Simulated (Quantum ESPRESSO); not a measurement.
# Easy axis of MnAu with Quantum ESPRESSO

Wanted: the anisotropy energy of MnAu and its cost.

Calculated with Quantum ESPRESSO 7.5; PBE; plane waves with PseudoDojo 0.4.1 SR PBE standard potentials, then spin–orbit coupling on the fully relativistic files of the same set.

This is a report of a sequence of runs, with most program output left out.

## Step 1: The structure

The structure is cubic, space group Pm-3m (No. 221). Conventional cell: a = 3.208 Å, b = 3.208 Å, c = 3.208 Å, α = 90.00°, β = 90.00°, γ = 90.00°. Nearest to Mn lie 8 Au at 2.78 Å. Nearest to Au lie 8 Mn at 2.78 Å. Farther neighbours are not listed.

The cell comes from Materials Project 2023-11-01, a database of computed structures, and need not be the stable phase.

## Step 2: Collinear run on scalar-relativistic files

The input, pw.in:

```
&CONTROL
  calculation = 'scf'
  prefix = 'pwscf'
  outdir = './tmp'
  pseudo_dir = './pseudo'
  disk_io = 'low'
/
&SYSTEM
  ibrav = 0
  celldm(1) = 8
  nat = 2
  ntyp = 2
  ecutwfc = 72
  nbnd = 26
  occupations = 'smearing'
  smearing = 'fd'
  degauss = 0.00734986
  nspin = 2
  starting_magnetization(1) = 0.2333
  starting_magnetization(2) = 0
/
&ELECTRONS
  conv_thr = 4d-11
  electron_maxstep = 150
  mixing_beta = 0.3
/
ATOMIC_SPECIES
Mn     54.9380 Mn.upf
Au    196.9666 Au.upf
CELL_PARAMETERS alat
   0.7577230282948    0.0000000000000    0.0000000000000
   0.0000000000000    0.7577230282948    0.0000000000000
   0.0000000000000    0.0000000000000    0.7577230282948
ATOMIC_POSITIONS crystal
Mn      0.5000000000    0.5000000000    0.5000000000
Au      0.0000000000    0.0000000000    0.0000000000
K_POINTS automatic
8 8 8 0 0 0
```

Launch:

```
$ OMP_NUM_THREADS=1 mpirun -n 4 pw.x -nk 4 -in pw.in > pw.out
```

Wall time 18 s (4 MPI ranks of Arm Neoverse V2, shared host); peak memory 0.29 GiB.

Spin moment in the atom's sphere by atom:

| atom | spin moment in the atom's sphere (μB) |
| --- | --- |
| Mn1 | 3.96 |
| Au2 | 0.09 |

This step gave:

```yaml
smearing_term_ts: 0.03909 eV
magnetization: 4.127 μB
absolute_magnetization: 4.291 μB
final_state: ferromagnetic
```

## Step 3: One pass along [001] on 10×10×10

Each pass runs in a folder of its own that holds a copy of a collinear save from that input. The collinear spin density is turned to the axis, and its potential is diagonalised once with spin–orbit coupling on fully relativistic PseudoDojo files; the sums over occupied states, with the smearing term, are then compared.

The input, pass.in:

```
&CONTROL
  calculation = 'nscf'
  prefix = 'pwscf'
  outdir = './tmp'
  pseudo_dir = './pseudo_fr'
  disk_io = 'low'
/
&SYSTEM
  ibrav = 0
  celldm(1) = 8
  nat = 2
  ntyp = 2
  ecutwfc = 72
  nbnd = 48
  occupations = 'smearing'
  smearing = 'fd'
  degauss = 0.00734986
  noncolin = .true.
  lspinorb = .true.
  lforcet = .true.
  starting_magnetization(1) = 0.2333
  angle1(1) = 0
  angle2(1) = 0
  starting_magnetization(2) = 0
  angle1(2) = 0
  angle2(2) = 0
/
&ELECTRONS
  conv_thr = 4d-11
  electron_maxstep = 150
  mixing_beta = 0.3
  startingpot = 'file'
  startingwfc = 'random'
  diago_thr_init = 1d-09
  diago_full_acc = .true.
/
ATOMIC_SPECIES
Mn     54.9380 Mn.upf
Au    196.9666 Au.upf
CELL_PARAMETERS alat
   0.7577230282948    0.0000000000000    0.0000000000000
   0.0000000000000    0.7577230282948    0.0000000000000
   0.0000000000000    0.0000000000000    0.7577230282948
ATOMIC_POSITIONS crystal
Mn      0.5000000000    0.5000000000    0.5000000000
Au      0.0000000000    0.0000000000    0.0000000000
K_POINTS automatic
10 10 10 0 0 0
```

Launch:

```
$ OMP_NUM_THREADS=1 mpirun -n 4 pw.x -nk 4 -in pass.in > pass.out
```

Wall time 85 s (4 MPI ranks); peak memory 0.67 GiB; 5.7 min of CPU time.

## Step 4: One pass along [111] on 10×10×10

Edit pass.in of step 3 so:

```diff
@@ -21,7 +21,7 @@
   starting_magnetization(1) = 0.2333
-  angle1(1) = 0
-  angle2(1) = 0
+  angle1(1) = 54.7356
+  angle2(1) = 45
   starting_magnetization(2) = 0
-  angle1(2) = 0
-  angle2(2) = 0
+  angle1(2) = 54.7356
+  angle2(2) = 45
 /
```

Wall time 77 s (4 MPI ranks); peak memory 0.66 GiB.

## Step 5: One pass along [110] on 10×10×10

Edit pass.in of step 4 so:

```diff
@@ -21,6 +21,6 @@
   starting_magnetization(1) = 0.2333
-  angle1(1) = 54.7356
+  angle1(1) = 90
   angle2(1) = 45
   starting_magnetization(2) = 0
-  angle1(2) = 54.7356
+  angle1(2) = 90
   angle2(2) = 45
```

Wall time 2.1 min (4 MPI ranks); peak memory 0.89 GiB.

## Step 6: The smearing term

The sum of energies times occupations is what pw.x prints as eband (for fewer than 100 k points). With Fermi–Dirac smearing the quantity to compare holds −TS as well, computed here from the energies and weights in the run's XML file (meV a cell, from the first axis, mesh 10×10×10):

| axis | plain sum | −TS | free energy |
| --- | --- | --- | --- |
| [001] | 0.0000 | 0.0000 | 0.0000 |
| [111] | -0.0571 | 0.0513 | -0.0057 |
| [110] | -0.0446 | 0.0399 | -0.0047 |

## Step 7: Side by side

A pass yields neither state nor moment: for the force theorem these columns are the collinear run's. Anisotropy, by row:

| way | mesh | axis | state | energy less the first axis' (meV a primitive cell) | largest spin moment (μB) | CPU time (s) |
| --- | --- | --- | --- | --- | --- | --- |
| force theorem | 10x10x10 | [001] | ferromagnetic | 0 | 3.959 | 341.6 |
| force theorem | 10x10x10 | [111] | ferromagnetic | -0.00573 | 3.959 | 308.3 |
| force theorem | 10x10x10 | [110] | ferromagnetic | -0.0047 | 3.959 | 493 |

## Step 8: Outcome

```
state                                         : ferromagnetic
largest spin moment                           : 3.96 μB
easy axis of those tried, on this mesh        : not resolved
energy along [111] less [001] (force theorem) : -0.00573 meV a primitive cell, -0.028 MJ/m³
```

In words: On 10×10×10, leaving out the smearing term would shift a difference by 0.051 meV, against 0.0057 meV for the largest. Differences this small usually change with the mesh, so the easy axis is taken as not resolved. One mesh cannot show that the size is converged, and with itinerant moments even the sign can change with the mesh. Shape anisotropy is not included. The moments were started parallel in the primitive cell; if the crystal orders otherwise, its anisotropy is another. Energies are free energies at an electronic temperature of 1160 K, which lowers moments and differences where the moments are itinerant. The cutoff lies under the 96 Ry that these files are usually run at.

[Logs and program files are shortened in this print: banners, set-up blocks, solver, clock and traceback lines can be left out without a mark of their own.]

[Logs are printed without paths, hosts, clocks, repeated set-up lines and the standing remarks that a program may print on its own settings, such as how far it seeks lower states.]

[Hosts, paths, dates, database ids (printed as entryN), source tags and the programs' standing remarks are cut or masked in the printed files.]

[Where a cell is said to come from a database of computed structures, the database is the Materials Project.]
